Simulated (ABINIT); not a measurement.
# CsSnBr3 (Pm-3m): G0W0 in ABINIT against the wavefunction cutoff in GW

How does the gap of CsSnBr3 (Pm-3m) converge in the wavefunction cutoff in GW?

Method: PBE and many-body steps on it, plane waves, in ABINIT 10.8.3.

## 1. The starting structure

The structure is cubic, space group Pm-3m (No. 221). Conventional cell: a = 5.839 Å, b = 5.839 Å, c = 5.839 Å, α = 90.00°, β = 90.00°, γ = 90.00°. Cs has 12 Br at 4.13 Å nearest. Nearest to Sn lie 6 Br at 2.92 Å. Nearest to Br lie 2 Sn at 2.92 Å and 4 Cs at 4.13 Å. Farther neighbours and most contacts between anions are not listed.

The cell and positions are those that the Materials Project relaxed with its own functionals (PBE, PBE+U or r2SCAN), kept fixed. Spin-orbit coupling is left out unless a step names it.

## 2. Screening, 2×2×2 mesh, 172 bands, screening to 130.6 eV

This step: ABINIT 10.8.3; RPA screening on PBE, plane waves, norm-conserving pseudopotentials.

The RPA dielectric matrix is built and inverted for each q.

The input, run.abi:

```
acell 3*1.0 Angstrom
rprim 
  5.839005610000 0.000000000000 0.000000000000
  0.000000000000 5.839005610000 0.000000000000
  0.000000000000 0.000000000000 5.839005610000
ntypat 3
znucl 55 50 35
natom 5
typat 1 2 3 3 3
xred 
  0.000000000000 0.000000000000 0.000000000000
  0.500000000000 0.500000000000 0.500000000000
  0.500000000000 0.000000000000 0.500000000000
  0.500000000000 0.500000000000 0.000000000000
  0.000000000000 0.500000000000 0.500000000000
pp_dirpath "pseudos"
pseudos "Cs.upf, Sn.upf, Br.upf"
ecut 32
ngkpt 2 2 2
nshiftk 1
shiftk 0 0 0
kptopt 1
chksymbreak 0
istwfk *1
occopt 1
irdwfk 1
optdriver 3
nband 172
ecuteps 4.8
inclvkb 2
awtr 1
symchi 1
ecutwfn 9.6
indata_prefix "in"
outdata_prefix "out"
tmpdata_prefix "tmp"
```

Launch:

```sh
$ OMP_NUM_THREADS=1 mpirun -n 8 abinit run.abi > log
```

What it wrote:

```text
.Version 10.8.3 of ABINIT. v10.8.2 released Aug 2026.

 Symmetries : space group Pm -3 m (#221); Bravais cP (primitive cubic)
[... echo of the input left out ...]
== DATASET  1 ==================================================================
-   mpi_nproc: 8, omp_nthreads: 1 (-1 if OMP is not activated)

--- !DatasetInfo
iteration_state: {dtset: 1, }
dimensions: {natom: 5, nkpt: 4, mband: 172, nsppol: 1, nspinor: 1, nspden: 1, mpw: 1935, }
cutoff_energies: {ecut:   9.6, pawecutdg:  -1.0, }
electrons: {nelect:   4.40000000E+01, charge:   0.00000000E+00, occopt:   1.00000000E+00, tsmear:   1.00000000E-02, }

 SCREENING: Calculation of the susceptibility and dielectric matrices

 Based on a program developped by R.W. Godby, V. Olevano, G. Onida, and L. Reining.
 Incorporated in ABINIT by V. Olevano, G.-M. Rignanese, and M. Torrent.
.Using double precision arithmetic ; gwpc =  8

[... cell and pseudopotentials left out ...]
--------------------------------------------------------------------------------

 ==== K-mesh for the wavefunctions ====
 Number of points in the irreducible wedge :     4
[... list of points left out ...]
 Together with 48 symmetry operations and time-reversal symmetry
 yields     8 points in the full Brillouin Zone.

 ==== Q-mesh for the screening function ====
 Number of points in the irreducible wedge :     4
[... list of points left out ...]
 Together with 48 symmetry operations and time-reversal symmetry
 yields     8 points in the full Brillouin Zone.

 setmesh: FFT mesh size selected  =    27x   27x   27
          total number of points  =        19683

 vcoul_init : cutoff-mode = AUXILIARY_FUNCTION
 q-points for optical limit:   1
     1)      0.000010    0.000020    0.000030

- screening: taking advantage of time-reversal symmetry
- Maximum band index for partially occupied states nbvw = 22
- Remaining bands to be divided among processors   nbcw = 150
- Number of bands treated by each node ~18

 Number of electrons calculated from density =   43.1306; Expected =   44.0000
 average of density, n =  0.032105
 r_s =    1.9518
 omega_plasma =   17.2839 [eV]

 calculating chi0 at frequencies [eV] :
  1    0.000000E+00    0.000000E+00
  2    0.000000E+00    1.728390E+01

--------------------------------------------------------------------------------
  q-point number  1        q = ( 0.000000, 0.000000, 0.000000) [r.l.u.]
--------------------------------------------------------------------------------
[... chi0 elements left out ...]
 For q-point:  0.000010 0.000020 0.000030
  dielectric constant = 107.7754
  dielectric constant without local fields = 136.4560

  Average fulfillment of the sum rule on Im[epsilon] for q-point    1 :     73.85  [%]
[... wings left out ...]
  q-point number  2        q = ( 0.500000, 0.000000, 0.000000) [r.l.u.]
--------------------------------------------------------------------------------
[... chi0 elements left out ...]
  Average fulfillment of the sum rule on Im[epsilon] for q-point    2 :     82.41  [%]

 [... 2 further q-points ...]
```

Elapsed: 20 s, on 8 MPI ranks of Intel Xeon Platinum 8488C (Sapphire Rapids), shared host; peak memory 1.3 GiB.

This step gave:

```yaml
eps_infinity_with_local_fields_on_this_mesh_along_the_program_s_q_direction: 107.8
the_same_without_local_fields: 136.5
plasma_frequency: 17.28 eV
plane_waves_in_the_screening_matrix: 691
```

Local fields lower ε∞ by 21 %. The value itself is an artefact of the mesh, where one narrow direct gap carries too much weight.

## 3. 9.6 Ha

This step: G0W0 on PBE, plane waves, norm-conserving pseudopotentials.

run.abi: that of step 2 with these lines changed.

```diff
@@ -26,8 +26,17 @@
 irdwfk 1
-optdriver 3
+optdriver 4
 nband 172
+gwcalctyp 0
+ecutsigx 9.6
+symsigma 1
+nkptgw 2
+kptgw 
+  0.5000000000 0.5000000000 0.5000000000
+  0.0000000000 0.0000000000 0.0000000000
+bdgw 
+  19 25
+  20 25
 ecuteps 4.8
-inclvkb 2
-awtr 1
-symchi 1
+irdscr 1
+ppmodel 1
 ecutwfn 9.6
```

What it wrote:

```text
.Version 10.8.3 of ABINIT. v10.8.2 released Aug 2026.

 Symmetries : space group Pm -3 m (#221); Bravais cP (primitive cubic)
[... echo of the input left out ...]
== DATASET  1 ==================================================================
-   mpi_nproc: 8, omp_nthreads: 1 (-1 if OMP is not activated)

--- !DatasetInfo
iteration_state: {dtset: 1, }
dimensions: {natom: 5, nkpt: 4, mband: 172, nsppol: 1, nspinor: 1, nspden: 1, mpw: 1935, }
cutoff_energies: {ecut:   9.6, pawecutdg:  -1.0, }
electrons: {nelect:   4.40000000E+01, charge:   0.00000000E+00, occopt:   1.00000000E+00, tsmear:   1.00000000E-02, }

 SIGMA: Calculation of the GW corrections

 Based on a program developped by R.W. Godby, V. Olevano, G. Onida, and L. Reining.
 Incorporated in ABINIT by V. Olevano, G.-M. Rignanese, and M. Torrent.
.Using double precision arithmetic ; gwpc =  8

[... cell and pseudopotentials left out ...]
--------------------------------------------------------------------------------

 ==== K-mesh for the wavefunctions ====
 Number of points in the irreducible wedge :     4
[... list of points left out ...]
 Together with 48 symmetry operations and time-reversal symmetry
 yields     8 points in the full Brillouin Zone.

 ==== Q-mesh for screening function ====
 Number of points in the irreducible wedge :     4
[... list of points left out ...]
 Together with 48 symmetry operations and time-reversal symmetry
 yields     8 points in the full Brillouin Zone.

 vcoul_init : cutoff-mode = AUXILIARY_FUNCTION
 q-points for optical limit:   1
     1)      0.000010    0.000020    0.000030
 setmesh: FFT mesh size selected  =    32x   32x   32
          total number of points  =        32768

 Number of electrons calculated from density =   43.1306; Expected =   44.0000
 average of density, n =  0.032105
 r_s =    1.9518
 omega_plasma =   17.2839 [eV]

 === KS Band Gaps ===
  >>>> For spin  1
   Minimum direct gap =   0.5043 [eV], located at k-point      :   0.5000  0.5000  0.5000
   Fundamental gap    =   0.5043 [eV], Top of valence bands at :   0.5000  0.5000  0.5000
                                       Bottom of conduction at :   0.5000  0.5000  0.5000
 SIGMA fundamental parameters:
 PLASMON POLE MODEL  1
 number of plane-waves for SigmaX                 1935
 number of plane-waves for SigmaC and W            691
 number of plane-waves for wavefunctions          1935
 number of bands                                   172
 number of independent spin polarizations            1
 number of spinorial components                      1
 number of k-points in IBZ                           4
 number of q-points in IBZ                           4
 number of symmetry operations                      48
 number of k-points in BZ                            8
 number of q-points in BZ                            8
 number of frequencies for dSigma/dE                 9
 frequency step for dSigma/dE [eV]                0.25
 number of omega for Sigma on real axis              0
 max omega for Sigma on real axis  [eV]           0.00
 zcut for avoiding poles [eV]                     0.10

 EPSILON^-1 parameters (SCR file):
 dimension of the eps^-1 matrix on file            691
 dimension of the eps^-1 matrix used               691
 number of plane-waves for wavefunctions          1935
 number of bands                                   172
 number of q-points in IBZ                           4
 number of frequencies                               2
 number of real frequencies                          1
 number of imag frequencies                          1

 matrix elements of self-energy operator (all in [eV])

 Perturbative Calculation

--- !SelfEnergy_ee
iteration_state: {dtset: 1, }
kpoint     : [   0.500,    0.500,    0.500, ]
spin       : 1
KS_gap     :    0.504
QP_gap     :    1.024
Delta_QP_KS:    0.519
data: !SigmaeeData |
     Band     E0 <VxcDFT>   SigX SigC(E0)      Z dSigC/dE  Sig(E)    E-E0       E
       19   0.267 -12.850 -16.359   2.936   0.766  -0.305 -13.289  -0.439  -0.172
       20   0.267 -12.850 -16.359   2.936   0.766  -0.305 -13.289  -0.439  -0.172
       21   0.267 -12.850 -16.359   2.936   0.766  -0.305 -13.289  -0.439  -0.172
       22   2.753 -13.795 -15.545   1.460   0.779  -0.285 -14.021  -0.226   2.528
       23   3.258  -9.798  -6.405  -3.023   0.792  -0.262  -9.504   0.294   3.551
       24   3.258  -9.798  -6.405  -3.023   0.792  -0.262  -9.504   0.294   3.551
[...]
--- !SelfEnergy_ee
iteration_state: {dtset: 1, }
kpoint     : [   0.000,    0.000,    0.000, ]
spin       : 1
KS_gap     :    5.112
QP_gap     :    5.703
Delta_QP_KS:    0.591
data: !SigmaeeData |
     Band     E0 <VxcDFT>   SigX SigC(E0)      Z dSigC/dE  Sig(E)    E-E0       E
[...]
23   5.013  -6.130  -2.550  -3.405   0.826  -0.211  -5.985   0.145   5.158
       24   6.058  -6.421  -2.747  -3.319   0.825  -0.212  -6.128   0.294   6.351
       25   6.058  -6.421  -2.747  -3.319   0.825  -0.212  -6.128   0.294   6.351

== END DATASET(S) ==============================================================
================================================================================

 -outvars: echo values of variables after computation  --------
           etotal      0.0000000000E+00
            nband         172
             nkpt           4
          spgroup         221
 [... the other variables as echoed above ...]

 Calculation completed.
```

Run time: 30 s. Hardware: 8 MPI ranks; peak memory 1.9 GiB; 4 min of CPU time.

Numbers from this step:

```yaml
g0w0_gap_on_the_points_computed: 1.023 eV
starting_gap_on_the_mesh: 0.5042 eV
k_of_the_valence_top: 0.5, 0.5, 0.5
k_of_the_conduction_bottom: 0.5, 0.5, 0.5
z_at_the_valence_top: 0.779
z_at_the_conduction_bottom: 0.792
least_direct_g0w0_gap_on_the_computed_points: 1.023 eV
```

## 4. Screening, 2×2×2 mesh, 172 bands, screening to 130.6 eV

This step: RPA screening on PBE, plane waves, norm-conserving pseudopotentials.

run.abi: that of step 3 with these lines changed.

```diff
@@ -26,18 +26,9 @@
 irdwfk 1
-optdriver 4
+optdriver 3
 nband 172
-gwcalctyp 0
-ecutsigx 9.6
-symsigma 1
-nkptgw 2
-kptgw 
-  0.5000000000 0.5000000000 0.5000000000
-  0.0000000000 0.0000000000 0.0000000000
-bdgw 
-  19 25
-  20 25
 ecuteps 4.8
-irdscr 1
-ppmodel 1
-ecutwfn 9.6
+inclvkb 2
+awtr 1
+symchi 1
+ecutwfn 16
 indata_prefix "in"
```

What it wrote:

```text
.Version 10.8.3 of ABINIT. v10.8.2 released Aug 2026.

 Symmetries : space group Pm -3 m (#221); Bravais cP (primitive cubic)
[... echo of the input left out ...]
== DATASET  1 ==================================================================
-   mpi_nproc: 8, omp_nthreads: 1 (-1 if OMP is not activated)

--- !DatasetInfo
iteration_state: {dtset: 1, }
dimensions: {natom: 5, nkpt: 4, mband: 172, nsppol: 1, nspinor: 1, nspden: 1, mpw: 4116, }
cutoff_energies: {ecut:  16.0, pawecutdg:  -1.0, }
electrons: {nelect:   4.40000000E+01, charge:   0.00000000E+00, occopt:   1.00000000E+00, tsmear:   1.00000000E-02, }

 SCREENING: Calculation of the susceptibility and dielectric matrices

 Based on a program developped by R.W. Godby, V. Olevano, G. Onida, and L. Reining.
 Incorporated in ABINIT by V. Olevano, G.-M. Rignanese, and M. Torrent.
.Using double precision arithmetic ; gwpc =  8

[... cell and pseudopotentials left out ...]
--------------------------------------------------------------------------------

 ==== K-mesh for the wavefunctions ====
 Number of points in the irreducible wedge :     4
[... list of points left out ...]
 Together with 48 symmetry operations and time-reversal symmetry
 yields     8 points in the full Brillouin Zone.

 ==== Q-mesh for the screening function ====
 Number of points in the irreducible wedge :     4
[... list of points left out ...]
 Together with 48 symmetry operations and time-reversal symmetry
 yields     8 points in the full Brillouin Zone.

 setmesh: FFT mesh size selected  =    32x   32x   32
          total number of points  =        32768

 vcoul_init : cutoff-mode = AUXILIARY_FUNCTION
 q-points for optical limit:   1
     1)      0.000010    0.000020    0.000030

- screening: taking advantage of time-reversal symmetry
- Maximum band index for partially occupied states nbvw = 22
- Remaining bands to be divided among processors   nbcw = 150
- Number of bands treated by each node ~18

 Number of electrons calculated from density =   43.9085; Expected =   44.0000
 average of density, n =  0.032684
 r_s =    1.9403
 omega_plasma =   17.4391 [eV]

 calculating chi0 at frequencies [eV] :
  1    0.000000E+00    0.000000E+00
  2    0.000000E+00    1.743906E+01

--------------------------------------------------------------------------------
  q-point number  1        q = ( 0.000000, 0.000000, 0.000000) [r.l.u.]
--------------------------------------------------------------------------------
[... chi0 elements left out ...]
 For q-point:  0.000010 0.000020 0.000030
  dielectric constant = 108.2699
  dielectric constant without local fields = 137.1363

  Average fulfillment of the sum rule on Im[epsilon] for q-point    1 :     73.13  [%]
[... wings left out ...]
  q-point number  2        q = ( 0.500000, 0.000000, 0.000000) [r.l.u.]
--------------------------------------------------------------------------------
[... chi0 elements left out ...]
  Average fulfillment of the sum rule on Im[epsilon] for q-point    2 :     80.52  [%]

 [... 2 further q-points ...]
```

The job ended after 25 s (8 MPI ranks; peak memory 1.9 GiB; 3.2 min of CPU time).

Numbers from this step:

```
ε∞ with local fields, on this mesh, along the program's q direction : 108.3
the same without local fields                                       : 137.1
plasma frequency                                                    : 17.44 eV
plane waves in the screening matrix                                 : 691
```

## 5. 16 Ha

The self-energy is evaluated for the states that the input lists, and the levels follow from it, in one-shot runs by the linearised quasiparticle equation.

This step: G0W0 on PBE, plane waves, norm-conserving pseudopotentials.

run.abi: that of step 4 with these lines changed.

```diff
@@ -26,8 +26,17 @@
 irdwfk 1
-optdriver 3
+optdriver 4
 nband 172
+gwcalctyp 0
+ecutsigx 16
+symsigma 1
+nkptgw 2
+kptgw 
+  0.5000000000 0.5000000000 0.5000000000
+  0.0000000000 0.0000000000 0.0000000000
+bdgw 
+  19 25
+  20 25
 ecuteps 4.8
-inclvkb 2
-awtr 1
-symchi 1
+irdscr 1
+ppmodel 1
 ecutwfn 16
```

What it wrote:

```text
.Version 10.8.3 of ABINIT. v10.8.2 released Aug 2026.

 Symmetries : space group Pm -3 m (#221); Bravais cP (primitive cubic)
[... echo of the input left out ...]
== DATASET  1 ==================================================================
-   mpi_nproc: 8, omp_nthreads: 1 (-1 if OMP is not activated)

--- !DatasetInfo
iteration_state: {dtset: 1, }
dimensions: {natom: 5, nkpt: 4, mband: 172, nsppol: 1, nspinor: 1, nspden: 1, mpw: 4116, }
cutoff_energies: {ecut:  16.0, pawecutdg:  -1.0, }
electrons: {nelect:   4.40000000E+01, charge:   0.00000000E+00, occopt:   1.00000000E+00, tsmear:   1.00000000E-02, }

 SIGMA: Calculation of the GW corrections

 Based on a program developped by R.W. Godby, V. Olevano, G. Onida, and L. Reining.
 Incorporated in ABINIT by V. Olevano, G.-M. Rignanese, and M. Torrent.
.Using double precision arithmetic ; gwpc =  8

[... cell and pseudopotentials left out ...]
--------------------------------------------------------------------------------

 ==== K-mesh for the wavefunctions ====
 Number of points in the irreducible wedge :     4
[... list of points left out ...]
 Together with 48 symmetry operations and time-reversal symmetry
 yields     8 points in the full Brillouin Zone.

 ==== Q-mesh for screening function ====
 Number of points in the irreducible wedge :     4
[... list of points left out ...]
 Together with 48 symmetry operations and time-reversal symmetry
 yields     8 points in the full Brillouin Zone.

 vcoul_init : cutoff-mode = AUXILIARY_FUNCTION
 q-points for optical limit:   1
     1)      0.000010    0.000020    0.000030
 setmesh: FFT mesh size selected  =    40x   40x   40
          total number of points  =        64000

 Number of electrons calculated from density =   43.9085; Expected =   44.0000
[...]
number of omega for Sigma on real axis              0
 max omega for Sigma on real axis  [eV]           0.00
 zcut for avoiding poles [eV]                     0.10

 EPSILON^-1 parameters (SCR file):
 dimension of the eps^-1 matrix on file            691
 dimension of the eps^-1 matrix used               691
 number of plane-waves for wavefunctions          4067
 number of bands                                   172
 number of q-points in IBZ                           4
 number of frequencies                               2
 number of real frequencies                          1
 number of imag frequencies                          1

 matrix elements of self-energy operator (all in [eV])

 Perturbative Calculation

--- !SelfEnergy_ee
iteration_state: {dtset: 1, }
kpoint     : [   0.500,    0.500,    0.500, ]
spin       : 1
KS_gap     :    0.504
QP_gap     :    0.995
Delta_QP_KS:    0.491
data: !SigmaeeData |
     Band     E0 <VxcDFT>   SigX SigC(E0)      Z dSigC/dE  Sig(E)    E-E0       E
       19   0.267 -12.878 -16.391   2.939   0.766  -0.305 -13.318  -0.441  -0.174
       20   0.267 -12.878 -16.391   2.939   0.766  -0.305 -13.318  -0.441  -0.174
       21   0.267 -12.878 -16.391   2.939   0.766  -0.305 -13.318  -0.441  -0.174
[...]
--- !SelfEnergy_ee
iteration_state: {dtset: 1, }
kpoint     : [   0.000,    0.000,    0.000, ]
spin       : 1
KS_gap     :    5.112
QP_gap     :    5.675
Delta_QP_KS:    0.563
data: !SigmaeeData |
     Band     E0 <VxcDFT>   SigX SigC(E0)      Z dSigC/dE  Sig(E)    E-E0       E
[...]
24   6.058  -6.388  -2.748  -3.321   0.826  -0.211  -6.125   0.263   6.321
       25   6.058  -6.388  -2.748  -3.321   0.826  -0.211  -6.125   0.263   6.321

== END DATASET(S) ==============================================================
================================================================================

 -outvars: echo values of variables after computation  --------
           etotal      0.0000000000E+00
            nband         172
             nkpt           4
          spgroup         221
 [... the other variables as echoed above ...]

 Calculation completed.
```

Wall time 30 s (8 MPI ranks); peak memory 2.3 GiB; 4 min of CPU time.

Numbers from this step:

| Item | Value |
| --- | --- |
| G0W0 gap on the points computed | 0.9950 eV |
| starting gap on the mesh | 0.5042 eV |
| k of the valence top | 0.5, 0.5, 0.5 |
| k of the conduction bottom | 0.5, 0.5, 0.5 |
| Z at the valence top | 0.779 |
| Z at the conduction bottom | 0.792 |
| least direct G0W0 gap on the computed points | 0.9950 eV |

The gap on the mesh goes from 0.50 eV to 1.00 eV, a correction of +0.49 eV.

(Part 1 of 2 ends here.)

[Paths, hosts, dates, memory and timing lines, banners, echoed tables and standing remarks are left out of the program output.]

[Logs are printed without paths, hosts, clocks, repeated set-up lines and the standing remarks that a program may print on its own settings, such as how far it seeks lower states.]

[Runs of the session that timed out or met a known fault of the program may be left out.]

[Hosts, paths, dates, database ids (printed as entryN), source tags and the programs' standing remarks are cut or masked in the printed files.]

[G0W0 gaps are taken among the corrected bands and points alone; a level outside them can change the order at an edge.]

[Where the unnamed code stands beside ABINIT at settings called matched, ABINIT's density can come from a denser mesh and the files from another edition; pairs whose starting gaps differed by over 0.03 eV were left out, so agreement reads better than it is.]
